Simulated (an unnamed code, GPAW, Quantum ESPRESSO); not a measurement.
# AgI: valence-band photoemission, part 3 of 8

Wanted: projected DOS of AgI, weighted into photoemission and X-ray emission spectra, at several levels of theory.

unnamed code, Quantum ESPRESSO 7.5 and GPAW 26.7.0; DFT, PBE, plane-wave PAW, default files, scalar-relativistic (the session's first sound run).

So far, pressure (GPa): step 2 (self-consistent run, DOS and bands, PBE) 1.83; step 3 (with spin–orbit coupling, PBE spin-orbit) 1.84.

The database entry behind the starting cell is an old determination (1935), so it need not match the best structure at ambient conditions.

## (4) Another volume

This step: DFT, PBE, plane-wave PAW, default files, scalar-relativistic (unnamed code).

A changed volume shows how band widths and levels follow the bond length.

The cell differs from the one that the last finished run ended in (a 4.590 → 4.650 Å, b 4.590 → 4.650 Å, c 7.520 → 7.619 Å).

Contents of input.yaml:

```yaml
crystal:
  lattice:
    - [4.6504016635, 0.0, 0.0]
    - [-2.3252008318, 4.0273659785, 0.0]
    - [0.0, 0.0, 7.6189587167]
  atoms:
    - { symbol: I, position: [0.3333333333, 0.6666666667, 0.5] }
    - { symbol: I, position: [0.6666666667, 0.3333333333, 0.0] }
    - { symbol: Ag, position: [0.3333333333, 0.6666666667, 0.13] }
    - { symbol: Ag, position: [0.6666666667, 0.3333333333, 0.63] }
kpoints:
  mp_grid: { grid: [6, 6, 4] }
  band_path:
    path:
      - [[0.0, 0.0, 0.0], [0.5, 0.0, 0.0], [0.333333, 0.333333, 0.0], [0.0, 0.0, 0.0], [0.0, 0.0, 0.5], [0.5, 0.0, 0.5], [0.333333, 0.333333, 0.5], [0.0, 0.0, 0.5]]
      - [[0.5, 0.0, 0.5], [0.5, 0.0, 0.0]]
      - [[0.333333, 0.333333, 0.5], [0.333333, 0.333333, 0.0]]
    npoints: 10
scf:
  occupations: { method: fermi_dirac, width: 0.02 }
  n_extra_bands: 12
hamiltonian:
  xc: pbe
  pseudopotentials: { kind: paw }
output:
  forces: true
  stress: true
  dos:
    projected: true
    de: 0.05
    e_range: [-28, 12]
    nscf_kmesh: { grid: [12, 12, 6] }
  fatbands: true
```

Started as:

```console
dft run input.yaml --threads 4 --pin off --max-ram 8192MiB --backend cpu --events-out ev --progress --plain --runs-dir out
```

Numbers of over 12 decimals in the logs are rounded to 6 here.

Log:

```text
[...]
Crystal: 4 atoms, lattice volume = 142.694 Å³
Basis set: ecut = 420 eV, 2779 PW (Γ), exchange–correlation on 64×64×108 points (8 copies of the dense FFT grid, shifted against one another)
Bands: 48, of which v1, the nominal top of the filled ones, is band 36 counted from 1 (35 counted from 0)
Symmetry: 12 space group operations
[...]
k-points: 21 of 144 (time reversal used)
[...]
SCF iter   1: F=—  HF=-30208.002459 eV  |F-HF|=—  |Δ(HF+E_count)|=         —  Δρ=9.22e-4  dr2=2.12e-3  ethr=1.77e-3  ⟨swp⟩=8.4  Hψ=4814  notcnv=0  defer=17
[...]
SCF iter   7: F=-30208.003221 eV  HF=-30208.003221 eV  |F-HF|=2.35e-8  |Δ(HF+E_count)|=   3.47e-7  Δρ=6.00e-6  dr2=6.09e-8  ethr=1.39e-10  ⟨swp⟩=12.0  Hψ=4868  notcnv=0
SCF 1 converged in 7 iterations: F = -30208.003221 eV  dr2 = 6.09e-8
[...]
SCF converged after 7 iterations
Free energy (F): -30208.003221 eV
[...]
Internal energy: -30208.003221 eV  (E = F + TS)
E sigma→0 (E₀):  -30208.003221 eV
Fermi energy:    6.899139 eV
[...]
--- Forces (eV/Å), atoms counted from 1 ---
  atom   1  I      0.00000000    -0.00000000     0.06925431
  atom   2  I     -0.00000000     0.00000000     0.06925431
  atom   3  Ag     0.00000000     0.00000000    -0.06922761
  atom   4  Ag    -0.00000000     0.00000000    -0.06922761
  max |Σ_I F_I| component: 5.34e-5 eV/Å
--- Stress (GPa, compression-positive) ---
        0.423350       0.000000       0.000000
       -0.000000       0.423350       0.000000
        0.000000       0.000000       0.872143
  P = ⅓ Tr σ = 0.5729 GPa (5.729 kbar)
--- Band table (eV; the first three rows and the last of 21) ---
  k-point 0: bands = [... 32 lower, 5.5125, 6.1741, 6.2042, 6.2042, 7.5779, 8.9230, 12.0534, 12.0534, ... 8 higher]
  k-point 1: bands = [... 32 lower, 5.6093, 5.6093, 6.0977, 6.0977, 8.2206, 8.9595, 11.8467, 12.1221, ... 8 higher]
  k-point 2: bands = [... 32 lower, 5.8487, 5.8487, 5.8487, 5.8487, 8.8798, 8.8798, 11.8874, 11.8874, ... 8 higher]
  k-point 20: bands = [... 32 lower, 4.4424, 4.4424, 5.1583, 5.1583, 10.1211, 10.1211, 11.9210, 11.9210, ... 8 higher]
```

Elapsed: 7.7 s, on 4 threads of AMD EPYC 9B45 (Zen 5), shared host; peak memory 0.73 GiB; 30 s of CPU time.

This step gave:

```yaml
free_energy: -30208.0032 eV
fermi_energy: 6.899 eV
pressure: 0.5729 GPa
gap_on_the_k_mesh: 1.374 eV
share_of_occupied_states_in_no_projected_shell: 0.0069 of the occupied states in the window
gap_on_the_path: 1.374 eV
least_direct_gap_on_the_path: 1.374 eV
```

Electronic bands along the path, in eV, zero at the valence-band maximum; v1 is the highest filled band, c1 the lowest empty one:

```
    point     v4     v3     v2     v1    c1    c2    c3    c4
        Γ  -0.69  -0.03   0.00   0.00  1.37  2.72  5.85  5.85
  halfway  -1.25  -1.18  -0.39  -0.30  2.73  3.68  5.06  5.84
        M  -2.04  -1.66  -0.95  -0.62  3.33  3.66  4.87  5.83
  halfway  -2.17  -1.71  -1.11  -0.88  3.81  4.21  4.71  5.94
        K  -2.39  -1.41  -1.41  -1.16  4.43  4.43  4.47  6.78
  halfway  -1.58  -1.34  -0.49  -0.49  3.06  4.04  5.13  5.40
        Γ  -0.69  -0.03   0.00   0.00  1.37  2.72  5.85  5.85
  halfway  -0.59  -0.59  -0.11  -0.11  2.02  2.75  5.64  5.92
        A  -0.36  -0.36  -0.36  -0.36  2.68  2.68  5.68  5.68
  halfway  -1.07  -1.07  -0.75  -0.75  3.49  3.49  5.01  5.01
        L  -1.15  -1.15  -1.14  -1.14  3.28  3.28  4.96  4.96
  halfway  -1.50  -1.50  -1.06  -1.06  3.66  3.66  5.27  5.27
        H  -1.76  -1.76  -1.05  -1.05  3.92  3.92  5.72  5.72
  halfway  -1.12  -1.12  -0.94  -0.94  3.72  3.72  5.03  5.03
        A  -0.36  -0.36  -0.36  -0.36  2.68  2.68  5.68  5.68
jump to L  -1.15  -1.15  -1.14  -1.14  3.28  3.28  4.96  4.96
  halfway  -1.71  -1.50  -0.92  -0.77  3.12  3.64  5.15  5.19
        M  -2.04  -1.66  -0.95  -0.62  3.33  3.66  4.87  5.83
jump to H  -1.76  -1.76  -1.05  -1.05  3.92  3.92  5.72  5.72
  halfway  -2.19  -1.34  -1.23  -1.23  4.19  4.19  4.83  6.17
        K  -2.39  -1.41  -1.41  -1.16  4.43  4.43  4.47  6.78
```

Of the projections kept (I s, I p, Ag s, Ag d, not projected), the largest for each band there; the rest of the weight can lie on other orbitals:

```
point         v4        v3        v2        v1         c1                  c2                  c3                  c4
    Γ   I p 0.68  I p 0.68  I p 0.69  I p 0.69  Ag s 0.82           Ag s 0.61  not projected 1.00  not projected 1.00
    M  Ag d 0.49  I p 0.65  I p 0.60  I p 0.67  Ag s 0.65  not projected 0.47  not projected 0.95  not projected 0.60
    K  Ag d 0.57  I p 0.57  I p 0.57  I p 0.59  Ag s 0.66           Ag s 0.66  not projected 0.97  not projected 0.99
    Γ   I p 0.68  I p 0.68  I p 0.69  I p 0.69  Ag s 0.82           Ag s 0.61  not projected 1.00  not projected 1.00
    A   I p 0.68  I p 0.68  I p 0.68  I p 0.68  Ag s 0.65           Ag s 0.65  not projected 0.90  not projected 0.90
    L   I p 0.63  I p 0.63  I p 0.66  I p 0.66  Ag s 0.46           Ag s 0.46  not projected 0.84  not projected 0.84
```

The DOS has structure finer than the step of the table below, so its rows give means over 1 eV, whole bins alone (the curve runs from -14.1 to 9.32 eV). Peaks (eV: height): total -12.3: 25.5, -3.8: 28.1, -2.9: 46.7, 5.0: 8.13; Ag 4d -3.8: 16.8, -2.9: 46.2; I 5p -4.1: 9.46, -3.8: 10.6, -1.0: 5.00; I 5s -12.3: 24.3; Ag 5s -12.4: 0.776, -4.1: 2.14, -3.7: 0.929, 3.7: 2.25.

* holds the states left over by the projection beside any projected weight of its own. DOS against E, zero at the valence-band maximum; means over each step; values in states/eV/cell:

```
E (eV)   total    Ag 4d     I 5p     I 5s    Ag 5s   Ag 5p*
   -13   0.206  0.00114   8.7e-5    0.175   0.0286   4.2e-5
   -12    3.79   0.0695  0.00167     3.54    0.172  0.00182
   -11       0        0        0        0        0        0
   -10       0        0        0        0        0        0
    -9       0        0        0        0        0        0
    -8       0        0        0        0        0        0
    -7       0        0        0        0        0        0
    -6       0        0        0        0        0        0
    -5       0        0        0        0        0        0
    -4    11.7     6.12     4.88  0.00696    0.623   0.0465
    -3    9.70     9.20    0.317   0.0342    0.107   0.0338
    -2    4.08     2.27     1.52   0.0621    0.169   0.0622
    -1    5.68     1.97     3.52   0.0199   0.0626    0.110
     0   0.872    0.275    0.582   9.5e-4  0.00295   0.0103
     1  6.1e-4        0   2.5e-5   1.0e-4   4.8e-4        0
     2   0.141  0.00161   0.0222   0.0169   0.0981  0.00270
     3    1.55  0.00734    0.289   0.0812    0.929    0.247
     4    2.30   0.0108    0.476   0.0379     1.22    0.552
     5    3.04   0.0142    0.133  0.00572    0.216     2.68
     6    3.43  0.00937   0.0683  0.00202   0.0967     3.26
     7    3.61  0.00947   0.0599  0.00263    0.103     3.43
     8    2.29  0.00461   0.0262   7.3e-4   0.0385     2.22
```

This run's widths, added to any smearing of the DOS itself: Gaussian 0.2 eV, Lorentzian 0.05 eV. Intensity against binding energy, zero at the valence-band maximum; values in % of the maximum within 13 eV:

```
binding energy (eV)  21.2 eV    60 eV  1486.7 eV  5414.7 eV
               -1.0    0.151   0.0588     0.0807     0.0923
               -0.5    0.283   0.0954      0.137      0.166
                0.0     2.90    0.626       1.08       1.55
                0.5     22.4     4.71       8.26       12.0
                1.0     43.0     9.88       16.6       23.4
                1.5     30.3     8.67       13.4       17.4
                2.0     15.7     7.69       9.92       10.5
                2.5     17.1     20.7       22.0       15.9
                3.0     30.5     54.0       54.0       31.6
                3.5     36.6     18.4       23.2       23.5
                4.0     74.5     28.5       39.6       46.4
                4.5     1.51    0.676      0.891      0.970
                5.0    0.432    0.227      0.285      0.290
                5.5    0.220    0.123      0.153      0.153
                6.0    0.137   0.0791     0.0981     0.0989
                6.5   0.0947   0.0558     0.0696     0.0718
                7.0   0.0699   0.0418     0.0527     0.0566
                7.5   0.0540   0.0326     0.0420     0.0479
                8.0   0.0431   0.0263     0.0350     0.0432
                8.5   0.0352   0.0218     0.0305     0.0418
                9.0   0.0294   0.0185     0.0279     0.0437
                9.5   0.0249   0.0162     0.0273     0.0499
               10.0   0.0214   0.0146     0.0292     0.0633
               10.5   0.0186   0.0140     0.0358     0.0923
               11.0   0.0164   0.0153     0.0547      0.164
               11.5        -   0.0235      0.127      0.425
               12.0        -    0.248       1.86       6.59
               12.5        -     1.19       9.87       35.5
               13.0        -   0.0282      0.185      0.642
               13.5        -   0.0125     0.0609      0.200
               14.0        -  0.00846     0.0325     0.0996
```

Spectra as before, but with a recipe of its own (widths, and in some runs the light), which changes peak heights and what is resolved: Gaussian 0.2 eV, Lorentzian 0.05 eV plus 0 times the binding energy, linear light, analyser at 0°, Fermi edge at 300 K; some photon energies differ too.

The two runs compared:

```
                         quantity  this run  base run  difference
             gap on the path (eV)    1.3737    1.3756    -0.00190
least direct gap on the path (eV)    1.3737    1.3756    -0.00190
           gap on the k-mesh (eV)    1.3737    1.3756    -0.00193
```

[end of part 3 of 8]

[Logs are printed without paths, hosts, clocks, repeated set-up lines and the standing remarks that a program may print on its own settings, such as how far it seeks lower states.]

[Hosts, paths, dates, database ids (printed as entryN), source tags and the programs' standing remarks are cut or masked in the printed files.]

[Maps of the electrostatic potential energy from the unnamed code leave out the sawtooth potential of an applied field or a dipole correction, so their vacuum need not be flat; work functions include it.]

[Peak lists hold at most the 14 tallest peaks of each spectrum; further lines can be left out.]
